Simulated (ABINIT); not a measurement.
# Beyond one shot: CdTe (F-43m), part 2 of 3

Aim: iterate the self-energy on CdTe (F-43m) and follow the gap from cycle to cycle.

ABINIT 10.8.3; PBE and many-body steps on it, plane waves. Known limits of the many-body steps: not at the basis limit; mesh may overstate the screening; no spin-orbit coupling; coarse k mesh.

So far. Step 5 (evGW0, cycle 1): Against G0W0 in ABINIT (4×4×4 mesh, 200 bands, screening to 163.3 eV, Godby-Needs plasmon pole), the gap moves by +0.191 eV. This first cycle still uses the starting levels; it takes the full correction, at all points of the mesh, and its linearised value is 1.542 eV. Step 6 (evGW0, cycle 2): Against the cycle before, the gap moves by −0.103 eV.

### Step 7. evGW0, cycle 3

Level of this step: evGW0 on PBE, plane waves, norm-conserving pseudopotentials (ABINIT).

run.abi

```
acell 3*1.0 Angstrom
rprim 
  0.000000000000 3.240000000000 3.240000000000
  3.240000000000 0.000000000000 3.240000000000
  3.240000000000 3.240000000000 0.000000000000
ntypat 2
znucl 48 52
natom 2
typat 1 2
xred 
  0.000000000000 0.000000000000 0.000000000000
  0.250000000000 0.250000000000 0.250000000000
pp_dirpath "pseudos"
pseudos "Cd.upf, Te.upf"
ecut 47
ngkpt 4 4 4
nshiftk 1
shiftk 0 0 0
kptopt 1
chksymbreak 0
istwfk *1
occopt 1
irdwfk 1
optdriver 4
nband 200
gwcalctyp 10
ecutsigx 47
symsigma 1
nkptgw 8
kptgw 
  0.0000000000 0.0000000000 0.0000000000
  0.2500000000 0.0000000000 0.0000000000
  0.5000000000 0.0000000000 0.0000000000
  0.2500000000 0.2500000000 0.0000000000
  0.5000000000 0.2500000000 0.0000000000
  -0.2500000000 0.2500000000 0.0000000000
  0.5000000000 0.5000000000 0.0000000000
  -0.2500000000 0.5000000000 0.2500000000
bdgw 
  15 27
  15 27
  15 27
  15 27
  15 27
  15 27
  15 27
  15 27
ecuteps 6
irdscr 1
ppmodel 1
irdqps 1
indata_prefix "in"
outdata_prefix "out"
tmpdata_prefix "tmp"
```

The run is started by

```bash
OMP_NUM_THREADS=1 mpirun -n 8 abinit run.abi > log
```

Output:

```text
.Version 10.8.3 of ABINIT. v10.8.2 released Aug 2026.

 Symmetries : space group F-4 3 m (#216); Bravais cF (face-center cubic)
[... echo of the input left out ...]
== DATASET  1 ==================================================================
-   mpi_nproc: 8, omp_nthreads: 1 (-1 if OMP is not activated)

--- !DatasetInfo
iteration_state: {dtset: 1, }
dimensions: {natom: 2, nkpt: 8, mband: 200, nsppol: 1, nspinor: 1, nspden: 1, mpw: 7120, }
cutoff_energies: {ecut:  47.0, pawecutdg:  -1.0, }
[...]
.  kptgw no:  3; Maximum DeltaE = (  -0.617   0.002) for band index:  6
[...]
.  kptgw no:  7; Maximum DeltaE = (  -0.004  -0.000) for band index:  6
.  kptgw no:  8; Maximum DeltaE = (   0.006  -0.000) for band index: 13

== END DATASET(S) ==============================================================
================================================================================

 -outvars: echo values of variables after computation  --------
           etotal      0.0000000000E+00
            nband         200
             nkpt           8
          spgroup         216
 [... the other variables as echoed above ...]

 Calculation completed.
```

Run time: 11 min. Hardware: 8 MPI ranks of Arm Neoverse N1, shared host; peak memory 4.4 GiB.

Numbers from this step:

```
quasiparticle gap on the mesh                         : 1.641 eV
gap of the density functional on the mesh             : 0.7704 eV
k of the valence top                                  : 0, 0, 0
k of the conduction bottom                            : 0, 0, 0
least direct quasiparticle gap on the computed points : 1.641 eV
```

Against the cycle before, the gap moves by +0.011 eV.

### Step 8. evGW0, cycle 4

run.abi is that of step 7.

Output:

```text
.Version 10.8.3 of ABINIT. v10.8.2 released Aug 2026.

 Symmetries : space group F-4 3 m (#216); Bravais cF (face-center cubic)
[... echo of the input left out ...]
== DATASET  1 ==================================================================
-   mpi_nproc: 8, omp_nthreads: 1 (-1 if OMP is not activated)

--- !DatasetInfo
iteration_state: {dtset: 1, }
dimensions: {natom: 2, nkpt: 8, mband: 200, nsppol: 1, nspinor: 1, nspden: 1, mpw: 7120, }
cutoff_energies: {ecut:  47.0, pawecutdg:  -1.0, }
[...]
.  kptgw no:  3; Maximum DeltaE = (  -0.389  -0.000) for band index:  6
[...]
.  kptgw no:  7; Maximum DeltaE = (   0.001   0.001) for band index:  1
.  kptgw no:  8; Maximum DeltaE = (  -0.001  -0.000) for band index: 13

== END DATASET(S) ==============================================================
================================================================================

 -outvars: echo values of variables after computation  --------
           etotal      0.0000000000E+00
            nband         200
             nkpt           8
          spgroup         216
 [... the other variables as echoed above ...]

 Calculation completed.
```

Run time: 12 min. Hardware: 8 MPI ranks; peak memory 4.4 GiB.

This step gave:

| Property | Result |
| --- | --- |
| quasiparticle gap on the mesh | 1.639 eV |
| gap of the density functional on the mesh | 0.7704 eV |
| k of the valence top | 0, 0, 0 |
| k of the conduction bottom | 0, 0, 0 |
| least direct quasiparticle gap on the computed points | 1.639 eV |

Against the cycle before, the gap moves by −0.002 eV.

### Step 9. Screening, 4×4×4 mesh, 200 bands, screening to 163.3 eV

This step: RPA screening on PBE, plane waves, norm-conserving pseudopotentials.

run.abi

```
acell 3*1.0 Angstrom
rprim 
  0.000000000000 3.240000000000 3.240000000000
  3.240000000000 0.000000000000 3.240000000000
  3.240000000000 3.240000000000 0.000000000000
ntypat 2
znucl 48 52
natom 2
typat 1 2
xred 
  0.000000000000 0.000000000000 0.000000000000
  0.250000000000 0.250000000000 0.250000000000
pp_dirpath "pseudos"
pseudos "Cd.upf, Te.upf"
ecut 47
ngkpt 4 4 4
nshiftk 1
shiftk 0 0 0
kptopt 1
chksymbreak 0
istwfk *1
occopt 1
irdwfk 1
optdriver 3
nband 200
ecuteps 6
inclvkb 2
awtr 1
symchi 1
gwcalctyp 10
mbpt_sciss 0.952 eV
nqptdm 1
qptdm 
  0 0 0
indata_prefix "in"
outdata_prefix "out"
tmpdata_prefix "tmp"
```

Output:

```text
.Version 10.8.3 of ABINIT. v10.8.2 released Aug 2026.

 Symmetries : space group F-4 3 m (#216); Bravais cF (face-center cubic)
[... echo of the input left out ...]
== DATASET  1 ==================================================================
-   mpi_nproc: 8, omp_nthreads: 1 (-1 if OMP is not activated)

--- !DatasetInfo
iteration_state: {dtset: 1, }
dimensions: {natom: 2, nkpt: 8, mband: 200, nsppol: 1, nspinor: 1, nspden: 1, mpw: 7120, }
cutoff_energies: {ecut:  47.0, pawecutdg:  -1.0, }
electrons: {nelect:   4.40000000E+01, charge:   0.00000000E+00, occopt:   1.00000000E+00, tsmear:   1.00000000E-02, }

 SCREENING: Calculation of the susceptibility and dielectric matrices

 Based on a program developped by R.W. Godby, V. Olevano, G. Onida, and L. Reining.
 Incorporated in ABINIT by V. Olevano, G.-M. Rignanese, and M. Torrent.
.Using double precision arithmetic ; gwpc =  8

[... cell and pseudopotentials left out ...]
--------------------------------------------------------------------------------

 ==== K-mesh for the wavefunctions ====
 Number of points in the irreducible wedge :     8
[... list of points left out ...]
 Together with 24 symmetry operations and time-reversal symmetry
 yields    64 points in the full Brillouin Zone.

 ==== Q-mesh for the screening function ====
 Number of points in the irreducible wedge :     8
[... list of points left out ...]
 Together with 24 symmetry operations and time-reversal symmetry
 yields    64 points in the full Brillouin Zone.

 setmesh: FFT mesh size selected  =    40x   40x   40
          total number of points  =        64000

 vcoul_init : cutoff-mode = AUXILIARY_FUNCTION
 q-points for optical limit:   1
     1)      0.000010    0.000020    0.000030

 Dielectric matrix will be calculated only for some
 selected q points provided by the user through the input variables
 nqptdm and qptdm

- screening: taking advantage of time-reversal symmetry
- Maximum band index for partially occupied states nbvw = 22
- Remaining bands to be divided among processors   nbcw = 178
- Number of bands treated by each node ~22

 rdqps: reading QP wavefunctions of the previous step
        looking for file in_QPS
 file not found, 1st iteration initialized with KS eigenelements

 screening : performing a first self-consistency
 update of the energies in W by a scissor operator
 applying a scissor operator of [eV] :   0.952

 Number of electrons calculated from density =   44.0000; Expected =   44.0000
 average of density, n =  0.095850
 r_s =    1.3555
 omega_plasma =   29.8642 [eV]

 calculating chi0 at frequencies [eV] :
  1    0.000000E+00    0.000000E+00
  2    0.000000E+00    2.986422E+01

--------------------------------------------------------------------------------
  q-point number  1        q = ( 0.000000, 0.000000, 0.000000) [r.l.u.]
--------------------------------------------------------------------------------
[... chi0 elements left out ...]
 For q-point:  0.000010 0.000020 0.000030
  dielectric constant =  15.2127
  dielectric constant without local fields =  16.0386

  Average fulfillment of the sum rule on Im[epsilon] for q-point    1 :     71.76  [%]
[... wings left out ...]
== END DATASET(S) ==============================================================
================================================================================

 -outvars: echo values of variables after computation  --------
           etotal      0.0000000000E+00
            nband         200
             nkpt           8
          spgroup         216
 [... the other variables as echoed above ...]

 Calculation completed.
```

Run time: 45 s. Hardware: 8 MPI ranks; peak memory 4.1 GiB; 5.5 min of CPU time.

Numbers from this step:

- ε∞ with local fields, on this mesh, along the program's q direction: 15.21
- the same without local fields: 16.04
- plasma frequency: 29.86 eV
- plane waves in the screening matrix: 331

This screening uses the functional's bands under a rigid shift, the mean opening of the cycle before.

### Step 10. Screening, 4×4×4 mesh, 200 bands, screening to 163.3 eV

This step: RPA screening on PBE from quasiparticle energies, plane waves, norm-conserving pseudopotentials.

Changes to run.abi since step 9:

```diff
@@ -29,7 +29,13 @@
 symchi 1
+irdqps 1
 gwcalctyp 10
-mbpt_sciss 0.952 eV
-nqptdm 1
+nqptdm 7
 qptdm 
-  0 0 0
+  0.2500000000 0.0000000000 0.0000000000
+  0.5000000000 0.0000000000 0.0000000000
+  0.2500000000 0.2500000000 0.0000000000
+  0.5000000000 0.2500000000 0.0000000000
+  -0.2500000000 0.2500000000 0.0000000000
+  0.5000000000 0.5000000000 0.0000000000
+  -0.2500000000 0.5000000000 0.2500000000
 indata_prefix "in"
```

mrgscr.stdin

```
2
merged
q0_SCR
out_SCR
1
```

The run is started by

```bash
OMP_NUM_THREADS=1 mpirun -n 8 abinit run.abi > log; mrgscr < mrgscr.stdin
```

Output:

```text
.Version 10.8.3 of ABINIT. v10.8.2 released Aug 2026.

 Symmetries : space group F-4 3 m (#216); Bravais cF (face-center cubic)
[... echo of the input left out ...]
== DATASET  1 ==================================================================
-   mpi_nproc: 8, omp_nthreads: 1 (-1 if OMP is not activated)

--- !DatasetInfo
iteration_state: {dtset: 1, }
dimensions: {natom: 2, nkpt: 8, mband: 200, nsppol: 1, nspinor: 1, nspden: 1, mpw: 7120, }
cutoff_energies: {ecut:  47.0, pawecutdg:  -1.0, }
[...]
q-point number  1        q = ( 0.250000, 0.000000, 0.000000) [r.l.u.]
--------------------------------------------------------------------------------
[... chi0 elements left out ...]
  Average fulfillment of the sum rule on Im[epsilon] for q-point    2 :     81.98  [%]

--------------------------------------------------------------------------------
  q-point number  2        q = ( 0.500000, 0.000000, 0.000000) [r.l.u.]
--------------------------------------------------------------------------------
[... chi0 elements left out ...]
  Average fulfillment of the sum rule on Im[epsilon] for q-point    3 :     77.28  [%]

 [... 5 further q-points ...]
```

It took 5.9 min on 8 MPI ranks; peak memory 3.9 GiB.

Numbers from this step:

* plasma frequency: 29.86 eV
* plane waves in the screening matrix: 331

This screening reads the quasiparticle levels of the cycle before.

### Step 11. evGW, cycle 1

This step: evGW on PBE, plane waves, norm-conserving pseudopotentials.

Changes to run.abi since step 10:

```diff
@@ -23,12 +23,10 @@
 irdwfk 1
-optdriver 3
+optdriver 4
 nband 200
-ecuteps 6
-inclvkb 2
-awtr 1
-symchi 1
-irdqps 1
 gwcalctyp 10
-nqptdm 7
-qptdm 
+ecutsigx 47
+symsigma 1
+nkptgw 8
+kptgw 
+  0.0000000000 0.0000000000 0.0000000000
   0.2500000000 0.0000000000 0.0000000000
@@ -40,2 +38,15 @@
   -0.2500000000 0.5000000000 0.2500000000
+bdgw 
+  15 27
+  15 27
+  15 27
+  15 27
+  15 27
+  15 27
+  15 27
+  15 27
+ecuteps 6
+irdscr 1
+ppmodel 1
+irdqps 1
 indata_prefix "in"
```

The run is started by

```bash
OMP_NUM_THREADS=1 mpirun -n 8 abinit run.abi > log
```

Output:

```text
.Version 10.8.3 of ABINIT. v10.8.2 released Aug 2026.

 Symmetries : space group F-4 3 m (#216); Bravais cF (face-center cubic)
[... echo of the input left out ...]
== DATASET  1 ==================================================================
-   mpi_nproc: 8, omp_nthreads: 1 (-1 if OMP is not activated)

--- !DatasetInfo
iteration_state: {dtset: 1, }
dimensions: {natom: 2, nkpt: 8, mband: 200, nsppol: 1, nspinor: 1, nspden: 1, mpw: 7120, }
cutoff_energies: {ecut:  47.0, pawecutdg:  -1.0, }
[...]
.  kptgw no:  3; Maximum DeltaE = (  -0.151  -0.002) for band index:  3
[...]
.  kptgw no:  7; Maximum DeltaE = (   0.143  -0.001) for band index:  1
.  kptgw no:  8; Maximum DeltaE = (  -0.177  -0.008) for band index:  2

== END DATASET(S) ==============================================================
================================================================================

 -outvars: echo values of variables after computation  --------
           etotal      0.0000000000E+00
            nband         200
             nkpt           8
          spgroup         216
 [... the other variables as echoed above ...]

 Calculation completed.
```

The job ended after 11 min (8 MPI ranks; peak memory 4.4 GiB).

This step gave:

* quasiparticle gap on the mesh: 1.79 eV
* gap of the density functional on the mesh: 0.7704 eV
* k of the valence top: 0, 0, 0
* k of the conduction bottom: 0, 0, 0
* least direct quasiparticle gap on the computed points: 1.79 eV

Against G0W0 in ABINIT (4×4×4 mesh, 200 bands, screening to 163.3 eV, Godby-Needs plasmon pole), the gap moves by +0.248 eV.

### Step 12. Screening, 4×4×4 mesh, 200 bands, screening to 163.3 eV

This step: RPA screening on PBE, plane waves, norm-conserving pseudopotentials.

run.abi

```
acell 3*1.0 Angstrom
rprim 
  0.000000000000 3.240000000000 3.240000000000
  3.240000000000 0.000000000000 3.240000000000
  3.240000000000 3.240000000000 0.000000000000
ntypat 2
znucl 48 52
natom 2
typat 1 2
xred 
  0.000000000000 0.000000000000 0.000000000000
  0.250000000000 0.250000000000 0.250000000000
pp_dirpath "pseudos"
pseudos "Cd.upf, Te.upf"
ecut 47
ngkpt 4 4 4
nshiftk 1
shiftk 0 0 0
kptopt 1
chksymbreak 0
istwfk *1
occopt 1
irdwfk 1
optdriver 3
nband 200
ecuteps 6
inclvkb 2
awtr 1
symchi 1
gwcalctyp 10
mbpt_sciss 1.133 eV
nqptdm 1
qptdm 
  0 0 0
indata_prefix "in"
outdata_prefix "out"
tmpdata_prefix "tmp"
```

Output:

```text
.Version 10.8.3 of ABINIT. v10.8.2 released Aug 2026.

 Symmetries : space group F-4 3 m (#216); Bravais cF (face-center cubic)
[... echo of the input left out ...]
== DATASET  1 ==================================================================
-   mpi_nproc: 8, omp_nthreads: 1 (-1 if OMP is not activated)

--- !DatasetInfo
iteration_state: {dtset: 1, }
dimensions: {natom: 2, nkpt: 8, mband: 200, nsppol: 1, nspinor: 1, nspden: 1, mpw: 7120, }
cutoff_energies: {ecut:  47.0, pawecutdg:  -1.0, }
[...]
[... chi0 elements left out ...]
 For q-point:  0.000010 0.000020 0.000030
  dielectric constant =  14.2753
  dielectric constant without local fields =  15.0606

  Average fulfillment of the sum rule on Im[epsilon] for q-point    1 :     72.02  [%]
[... wings left out ...]
== END DATASET(S) ==============================================================
================================================================================

 -outvars: echo values of variables after computation  --------
           etotal      0.0000000000E+00
            nband         200
             nkpt           8
          spgroup         216
 [... the other variables as echoed above ...]

 Calculation completed.
```

The job ended after 53 s (8 MPI ranks; peak memory 4.1 GiB).

This step gave:

```
ε∞ with local fields, on this mesh, along the program's q direction : 14.28
the same without local fields                                       : 15.06
plasma frequency                                                    : 29.86 eV
plane waves in the screening matrix                                 : 331
```

This screening uses the functional's bands under a rigid shift, the mean opening of the cycle before.

### Step 13. Screening, 4×4×4 mesh, 200 bands, screening to 163.3 eV

This step: RPA screening on PBE from quasiparticle energies, plane waves, norm-conserving pseudopotentials.

Changes to run.abi since step 12:

```diff
@@ -29,7 +29,13 @@
 symchi 1
+irdqps 1
 gwcalctyp 10
-mbpt_sciss 1.133 eV
-nqptdm 1
+nqptdm 7
 qptdm 
-  0 0 0
+  0.2500000000 0.0000000000 0.0000000000
+  0.5000000000 0.0000000000 0.0000000000
+  0.2500000000 0.2500000000 0.0000000000
+  0.5000000000 0.2500000000 0.0000000000
+  -0.2500000000 0.2500000000 0.0000000000
+  0.5000000000 0.5000000000 0.0000000000
+  -0.2500000000 0.5000000000 0.2500000000
 indata_prefix "in"
```

mrgscr.stdin is that of step 10.

The run is started by

```bash
OMP_NUM_THREADS=1 mpirun -n 8 abinit run.abi > log; mrgscr < mrgscr.stdin
```

Output:

```text
.Version 10.8.3 of ABINIT. v10.8.2 released Aug 2026.

 Symmetries : space group F-4 3 m (#216); Bravais cF (face-center cubic)
[... echo of the input left out ...]
== DATASET  1 ==================================================================
-   mpi_nproc: 8, omp_nthreads: 1 (-1 if OMP is not activated)

--- !DatasetInfo
iteration_state: {dtset: 1, }
dimensions: {natom: 2, nkpt: 8, mband: 200, nsppol: 1, nspinor: 1, nspden: 1, mpw: 7120, }
cutoff_energies: {ecut:  47.0, pawecutdg:  -1.0, }
[...]
q-point number  1        q = ( 0.250000, 0.000000, 0.000000) [r.l.u.]
--------------------------------------------------------------------------------
[... chi0 elements left out ...]
  Average fulfillment of the sum rule on Im[epsilon] for q-point    2 :     82.47  [%]

--------------------------------------------------------------------------------
  q-point number  2        q = ( 0.500000, 0.000000, 0.000000) [r.l.u.]
--------------------------------------------------------------------------------
[... chi0 elements left out ...]
  Average fulfillment of the sum rule on Im[epsilon] for q-point    3 :     77.57  [%]

 [... 5 further q-points ...]
```

Run time: 6.6 min. Hardware: 8 MPI ranks; peak memory 3.9 GiB.

Numbers from this step:

| Property | Result |
| --- | --- |
| plasma frequency | 29.86 eV |
| plane waves in the screening matrix | 331 |

This screening reads the quasiparticle levels of the cycle before.

### Step 14. evGW, cycle 2

This step: evGW on PBE, plane waves, norm-conserving pseudopotentials.

Changes to run.abi since step 13:

```diff
@@ -23,12 +23,10 @@
 irdwfk 1
-optdriver 3
+optdriver 4
 nband 200
-ecuteps 6
-inclvkb 2
-awtr 1
-symchi 1
-irdqps 1
 gwcalctyp 10
-nqptdm 7
-qptdm 
+ecutsigx 47
+symsigma 1
+nkptgw 8
+kptgw 
+  0.0000000000 0.0000000000 0.0000000000
   0.2500000000 0.0000000000 0.0000000000
@@ -40,2 +38,15 @@
   -0.2500000000 0.5000000000 0.2500000000
+bdgw 
+  15 27
+  15 27
+  15 27
+  15 27
+  15 27
+  15 27
+  15 27
+  15 27
+ecuteps 6
+irdscr 1
+ppmodel 1
+irdqps 1
 indata_prefix "in"
```

The run is started by

```bash
OMP_NUM_THREADS=1 mpirun -n 8 abinit run.abi > log
```

Output:

```text
.Version 10.8.3 of ABINIT. v10.8.2 released Aug 2026.

 Symmetries : space group F-4 3 m (#216); Bravais cF (face-center cubic)
[... echo of the input left out ...]
== DATASET  1 ==================================================================
-   mpi_nproc: 8, omp_nthreads: 1 (-1 if OMP is not activated)

--- !DatasetInfo
iteration_state: {dtset: 1, }
dimensions: {natom: 2, nkpt: 8, mband: 200, nsppol: 1, nspinor: 1, nspden: 1, mpw: 7120, }
cutoff_energies: {ecut:  47.0, pawecutdg:  -1.0, }
[...]
.  kptgw no:  3; Maximum DeltaE = (  -0.028   0.000) for band index:  3
[...]
.  kptgw no:  7; Maximum DeltaE = (   0.011   0.000) for band index: 13
.  kptgw no:  8; Maximum DeltaE = (  -0.019   0.000) for band index:  5

== END DATASET(S) ==============================================================
================================================================================

 -outvars: echo values of variables after computation  --------
           etotal      0.0000000000E+00
            nband         200
             nkpt           8
          spgroup         216
 [... the other variables as echoed above ...]

 Calculation completed.
```

Wall time 9.7 min (8 MPI ranks); peak memory 4.4 GiB; 77 min of CPU time.

This step gave:

| Property | Result |
| --- | --- |
| quasiparticle gap on the mesh | 1.804 eV |
| gap of the density functional on the mesh | 0.7704 eV |
| k of the valence top | 0, 0, 0 |
| k of the conduction bottom | 0, 0, 0 |
| least direct quasiparticle gap on the computed points | 1.804 eV |

Against the cycle before, the gap moves by +0.014 eV.

(Continued in part 3 of 3.)

[Paths, hosts, dates, memory and timing lines, banners, echoed tables and standing remarks are left out of the program output.]

[Logs are printed without paths, hosts, clocks, repeated set-up lines and the standing remarks that a program may print on its own settings, such as how far it seeks lower states.]

[Runs of the session that timed out or met a known fault of the program may be left out.]

[Hosts, paths, dates, database ids (printed as entryN), source tags and the programs' standing remarks are cut or masked in the printed files.]

[G0W0 gaps are taken among the corrected bands and points alone; a level outside them can change the order at an edge.]

[Where the unnamed code stands beside ABINIT at settings called matched, ABINIT's density can come from a denser mesh and the files from another edition; pairs whose starting gaps differed by over 0.03 eV were left out, so agreement reads better than it is.]
